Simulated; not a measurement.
# N_i (4-fold void) (−2) in a 54-atom cell of AlN (F-43m), part 2 of 2

One charge state (−2) of a self-interstitial in AlN (F-43m), run in a cell of 54 host atoms with 1 N put in.

Plane-wave PAW DFT, r2SCAN; relaxation and single points of a defect supercell at fixed charge in a uniform background.

So far: Starting point; Geometry, r2SCAN.

## (3) Single point on the relaxed structure

Level of this step: plane-wave PAW DFT, r2SCAN; single point of a charged defect supercell on the structure relaxed with r2SCAN.

The relaxed structure is kept and the sampling changed to a 2×2×2 shifted mesh. This run also reports how far each state near the gap is spread, and the spin density at the nuclei.

The sampling is now a 2×2×2 shifted mesh.

File qm2_M1.point/input.yaml:

```yaml
crystal:
  checkpoint: "../qm2_M1.relax.run"
  host: checkpoint
total_charge: -2
basis:
  ecutwfc: 500
  xc_grid: 2
hamiltonian:
  xc: r2scan
kpoints:
  mp_grid: { grid: [2, 2, 2], shift: [0.5, 0.5, 0.5] }
magnetization:
  spin_polarized: true
  initial_magnetization: 1
  spin_locking: { lock_magnetization: hard }
scf:
  occupations: { method: fermi_dirac, width: 0.01 }
  max_iter: 100
output:
  forces: true
  eigenvalues: true
  charged_corrections:
    epsilon: 4.64
    static_epsilon: 8.52
    defect_position: [0.25, 0.916667, 0.25]
  eigenstates: { localisation: true }
  populations: true
  efg: {}
checkpoint:
  read: "../qm2_M1.relax.run"
  write: "../qm2_M1.point.run"
  compress: false
  write_wavefunctions: false
  write_every: 100000
```

On the command line:

```
$ dft run input.yaml --threads 4 --pin off --max-ram 7536MiB --backend cpu --events-out ev --progress --plain --runs-dir out
```

Numbers of over 12 decimals in the logs are rounded to 6 here.

Output:

```text
[...]
crystal.checkpoint: the structure is that of <dir>, a `relax` run, at its step 9: its result, under r2scan at a charge of -2 e; 55 atoms read, 0 with a starting moment; crystal.structure_sha256 for this input is
[...]
Crystal: 55 atoms, lattice volume = 563.217 Å³
Basis set: ecut = 500 eV, 14331 PW (Γ), exchange–correlation on 144×144×144 points (8 copies of the dense FFT grid, shifted against one another)
Bands: 167, of which v1, the nominal top of the filled ones, is band 112 counted from 1 (111 counted from 0)
Symmetry: 1 space group operations
[...]
k-points: 4 of 8 (time reversal used)
[...]
Stability of the state it starts from, as read at its close in the collinear treatment: not read, because the mixer in use, unlike msr1, does not test its closes by its own steps (another_mixer); its run was given moments
Starting moments: Σ|m| = 1 μB on 55 of 55 sites; this step starts from the density that it was given
[...]
SCF iter   9: F=-25427.385469 eV  HF=-25427.385469 eV  |F-HF|=3.11e-9  |Δ(HF+E_count)|=   3.64e-8  Δρ=1.68e-6 (↑1.66e-6 ↓1.68e-6)  dr2=4.50e-8  dr2_τ=5.48e-10  dr2_m=4.14e-10  M=1.000 μB ∫|m|=1.147 μB  ethr=4.48e-11  ⟨swp⟩=17.1  Hψ=7308  notcnv=0
SCF 1 converged in 9 iterations: F = -25427.385469 eV  dr2 = 4.50e-8
[...]
this state was not tested for a lower state beside it, because the mixer in use, unlike msr1, does not test its closes by its own steps (another_mixer; see scf.mixing.algorithm and scf.lower_state_search)
SCF converged after 9 iterations
Magnetization: 1.0000 μB (112.0000 up, 111.0000 down)
Absolute magnetization: 1.1500 μB (∫|ρ↑−ρ↓|, with the PAW one-centre terms)
[...]
Per-site moments (μB) at R_I (Å): [(5.519008748434059e-5, 0.742463), (-0.000791278, 0.739774), (0.00229632, 0.744627), [... 52 left out ...]
Free energy (F): -25427.385469 eV
[...]
Internal energy: -25427.385469 eV  (E = F + TS)
E sigma→0 (E₀):  -25427.385469 eV
Fermi energy:    9.567622 (↑ 9.981956, ↓ 9.567620) eV
[...]
--- Forces (eV/Å), atoms counted from 1 ---
  atom   1  Al     0.02184299     0.05447078     0.02139649
  atom   2  N     -0.06115677    -0.06104003    -0.07941050
  atom   3  Al    -0.01415009     0.07442974     0.06933986
  atom   4  N     -0.02966113    -0.00977327     0.00658881
  [... 11 atoms left out ...]
  atom  16  N     -0.06924341    -0.07173866    -0.10347399
  [... 2 atoms left out ...]
  atom  19  Al     0.07510470     0.06886885    -0.03338785
  atom  20  N      0.00568272     0.00501295     0.03598079
  atom  21  Al     0.02170630     0.01343734    -0.01872004
  [... 11 atoms left out ...]
  atom  33  Al     0.07197626    -0.01297093     0.06442956
  atom  34  N     -0.00778923    -0.02224929     0.00414616
  [... 20 atoms left out ...]
  atom  55  N     -0.04752159    -0.05290782    -0.00004162
  max |Σ_I F_I| component: 5.16e-2 eV/Å
--- PAW observables at the nuclei: V_zz in 10²¹ V/m², potentials from the cell's mean, atoms counted from 1 ---
  [... 2 lines on atoms farther from the defect left out ...]
  atom   2  N  V_zz =    -2.435723   η = 0.3240   by run symmetry: allowed
            electrostatic potential = -517.627106 V   contact ρ = 1409.543735 e/Å³   contact ρ_s (e/Å³): all electrons -0.036019, valence -0.035497
  atom   3  Al V_zz =    -3.856448   η = 0.3511   by run symmetry: allowed
[...]
atom   4  N  V_zz =    -2.429278   η = 0.3395   by run symmetry: allowed
[...]
atom  16  N  V_zz =    -0.570218   η = 0.8943   by run symmetry: allowed
[...]
atom  19  Al V_zz =    -3.687503   η = 0.4011   by run symmetry: allowed
[...]
atom  20  N  V_zz =    -0.491982   η = 0.7107   by run symmetry: allowed
[...]
atom  21  Al V_zz =    -3.869131   η = 0.3479   by run symmetry: allowed
[...]
atom  33  Al V_zz =    -3.844008   η = 0.3520   by run symmetry: allowed
[...]
atom  34  N  V_zz =    -2.430414   η = 0.3373   by run symmetry: allowed
[...]
atom  55  N  V_zz =   +10.090245   η = 0.0044   by run symmetry: allowed
[...]
--- Charged-cell corrections in eV (Makov–Payne, q = -2.000 e, ε = 4.640 of the electrons, 8.520 with the ions) ---
[...]
E_corr1          = +2.170758  (monopole, q²α_M/2εL)
  F Makov-Payne    = n/a  (the rows are of the electrons' constant alone; dft place-levels tells what screens the charge)
[...]
--- Band table (eV; the first three rows and the last of 8) ---
[...]
[... further k-points left out ...]
--- Löwdin populations: 55 sites ---
  site symbol       q [e]    m [muB]
     0     Al      1.8950    -0.0002
     1      N      6.0806    -0.0005
     2     Al      1.8775    -0.0111
     3      N      6.0803    -0.0006
  [... 11 atoms left out ...]
    15      N      6.0108     0.1787
  [... 2 atoms left out ...]
    18     Al      1.8769    -0.0104
    19      N      6.0154     0.1701
    20     Al      1.8772    -0.0110
  [... 11 atoms left out ...]
    32     Al      1.8773    -0.0110
    33      N      6.0804    -0.0006
  [... 20 atoms left out ...]
    54      N      6.0031     0.6217
  spilling = 0.008917 (of n_electrons = 223.000000)
```

It took 1.7 min on 4 threads of Arm Neoverse V1, shared host; peak memory 3 GiB; 6.6 min of CPU time.

Under r2SCAN at a 2×2×2 shifted mesh the largest force component on this structure is 0.10 eV/Å, so it isn't at rest in these settings.

States next to the filling edge at the first k-point, on the run's own zero (eigenstates.tsv). The participation number counts the atoms that a state is spread over, of 55; bands count from 0.

| spin | band | energy (eV) | occupation | participation | largest share on | share |
| --- | --- | --- | --- | --- | --- | --- |
| down | 105 | 6.715 | 1.00 | 13.9 | N34 | 0.14 |
| down | 106 | 6.724 | 1.00 | 13.8 | N20 | 0.19 |
| down | 107 | 6.957 | 1.00 | 14.0 | N24 | 0.15 |
| down | 108 | 6.964 | 1.00 | 15.7 | N40 | 0.13 |
| down | 109 | 8.581 | 1.00 | 4.9 | N55 | 0.41 |
| down | 110 | 8.671 | 1.00 | 5.3 | N55 | 0.39 |
| down | 111 | 10.362 | 0.00 | 4.3 | N55 | 0.44 |
| down | 112 | 11.867 | 0.00 | 45.5 | Al13 | 0.03 |
| down | 113 | 12.019 | 0.00 | 50.5 | Al13 | 0.03 |
| down | 114 | 12.031 | 0.00 | 49.6 | Al13 | 0.03 |
| down | 115 | 12.227 | 0.00 | 51.9 | N48 | 0.03 |
| up | 106 | 6.713 | 1.00 | 13.3 | N4 | 0.13 |
| up | 107 | 6.924 | 1.00 | 12.5 | N24 | 0.17 |
| up | 108 | 6.943 | 1.00 | 16.4 | N40 | 0.13 |
| up | 109 | 8.365 | 1.00 | 5.1 | N55 | 0.40 |
| up | 110 | 8.485 | 1.00 | 5.7 | N55 | 0.37 |
| up | 111 | 8.621 | 1.00 | 4.7 | N55 | 0.38 |
| up | 112 | 11.863 | 0.00 | 45.5 | Al13 | 0.03 |
| up | 113 | 11.976 | 0.00 | 50.2 | Al13 | 0.03 |
| up | 114 | 12.028 | 0.00 | 49.6 | Al13 | 0.03 |
| up | 115 | 12.213 | 0.00 | 51.8 | N48 | 0.03 |
| up | 116 | 12.731 | 0.00 | 48.8 | Al23 | 0.04 |

Under r2SCAN at the first k-point of a 2×2×2 shifted mesh, the highest filled state is spin down, spread over 5 of 55 atoms, and the lowest empty one, 1.69 eV above it, is spin down, spread over 4 of 55 atoms.

Löwdin populations of the atoms near the centre, and their excess over far atoms of the same element, which can also hold differences between inequivalent host sites (the log counts sites from 0):

| atom | distance from the centre (Å) | electrons | excess |
| --- | --- | --- | --- |
| N55 | 0.01 | 6.003 | -0.078 |
| Al21 | 1.79 | 1.877 | -0.013 |
| Al3 | 1.81 | 1.877 | -0.013 |
| Al33 | 1.81 | 1.877 | -0.013 |
| Al19 | 1.82 | 1.877 | -0.013 |
| N16 | 2.26 | 6.011 | -0.070 |
| N20 | 2.27 | 6.015 | -0.066 |
| N4 | 2.42 | 6.080 | -0.001 |

The largest moments in the atoms' spheres: N55 0.45, N16 0.14, N20 0.13, N10 0.00, N52 0.00, N12 0.00 μB.

Isotropic hyperfine couplings from the contact spin densities (Fermi contact term with core polarisation, no dipolar part), the largest:

| atom | isotope | distance from the centre (Å) | contact spin density (e/Å³) | A (MHz) |
| --- | --- | --- | --- | --- |
| N16 | 14N | 2.26 | 0.985 | 47.2 |
| N20 | 14N | 2.27 | 0.942 | 45.1 |
| N55 | 14N | 0.01 | 0.439 | 21.0 |
| Al3 | 27Al | 1.81 | -0.0779 | -13.5 |
| Al33 | 27Al | 1.81 | -0.0778 | -13.4 |
| Al21 | 27Al | 1.79 | -0.0732 | -12.7 |
| Al19 | 27Al | 1.82 | -0.0688 | -11.9 |
| Al17 | 27Al | 3.59 | 0.0322 | 5.6 |
| Al15 | 27Al | 3.60 | 0.0315 | 5.4 |
| Al37 | 27Al | 3.60 | 0.0304 | 5.2 |

From the caveats of place-levels on the r2SCAN run of this state at a 2×2×2 shifted mesh, each cut to its opening words:

- charge −2 (1 μB): it parts from the run at its places by a charge that spreads by about 1.4 Å along one vector (1.3 Å or more is wide), by its potential at epsilon 4.64, taken [...]
- charge −2 (1 μB): its alignment with the host at atomic sites is doubtful: the mean over the far sites moves by +0.0937 eV from their farther parts to their nearer, more than [...]
- charge −2 (1 μB): its displacements don't fall off away from the defect: farther atoms stand 0.011 Å off the host's places
- charge −2 (1 μB): flagged: stability check not made

## (4) Outcome

| Item | Value |
| --- | --- |
| charge | −2 |
| total moment | 1.00 μB, locked in the input |
| energy gained in the first finished relaxation of this state as set up | 5.17 eV, from the start as set up |
| largest displacement from the places given at the start | 0.25 Å |
| neighbours of N55 | Al 1.80, Al 1.81, Al 1.81, Al 1.81, N 2.26, N 2.27 Å |
| highest filled state at the first k-point | spin down, spread over 5 of 55 atoms |
| lowest empty state at the first k-point | 1.69 eV above it, spin down, spread over 4 of 55 atoms |
| largest moment in an atom's sphere | 0.45 μB on N55 |
| largest contact hyperfine coupling | 47 MHz (14N, N16) |

At charge −2 the cell relaxes by 5.17 eV from its start (a figure that depends in part on that start) in its first finished relaxation; after the last one (r2SCAN) atoms stand up to 0.25 Å from the places given at the start; at the first k-point the highest filled state is spread over 5 of 55 atoms and the lowest empty one lies 1.69 eV above it. place-levels (r2SCAN) holds charge −2 at 1 μB, and puts (−1/−2) at 4.05 eV and (−2/−3) at 4.34 eV above the valence top, with a gap of 3.93 eV. The energy fell by 5.170 eV from the randomly displaced start; against the sites as typed, N4 ends farthest off, by 0.25 Å, once the mean shift is taken out. Against a neutral run at the same places, place-levels reads the difference in charge as wide (1.42 Å where it is widest against the cell, wide from 1.31 Å); the carrier so read can be that of either run. Limits: r2SCAN makes the gap too small and tends to spread out bound carriers; force components of up to 0.10 eV/Å remain in a run at the final settings.

[Logs are printed without paths, hosts, clocks, repeated set-up lines and the standing remarks that a program may print on its own settings, such as how far it seeks lower states.]

[Hosts, paths, dates, database ids (printed as entryN), source tags and the programs' standing remarks are cut or masked in the printed files.]

[A defect's name tells the site on which it was built; relaxed atoms can leave that site.]

[For some hosts the program warned that the k-mesh of the response run may be too coarse for force constants and the static dielectric constant; such warnings are not shown here.]
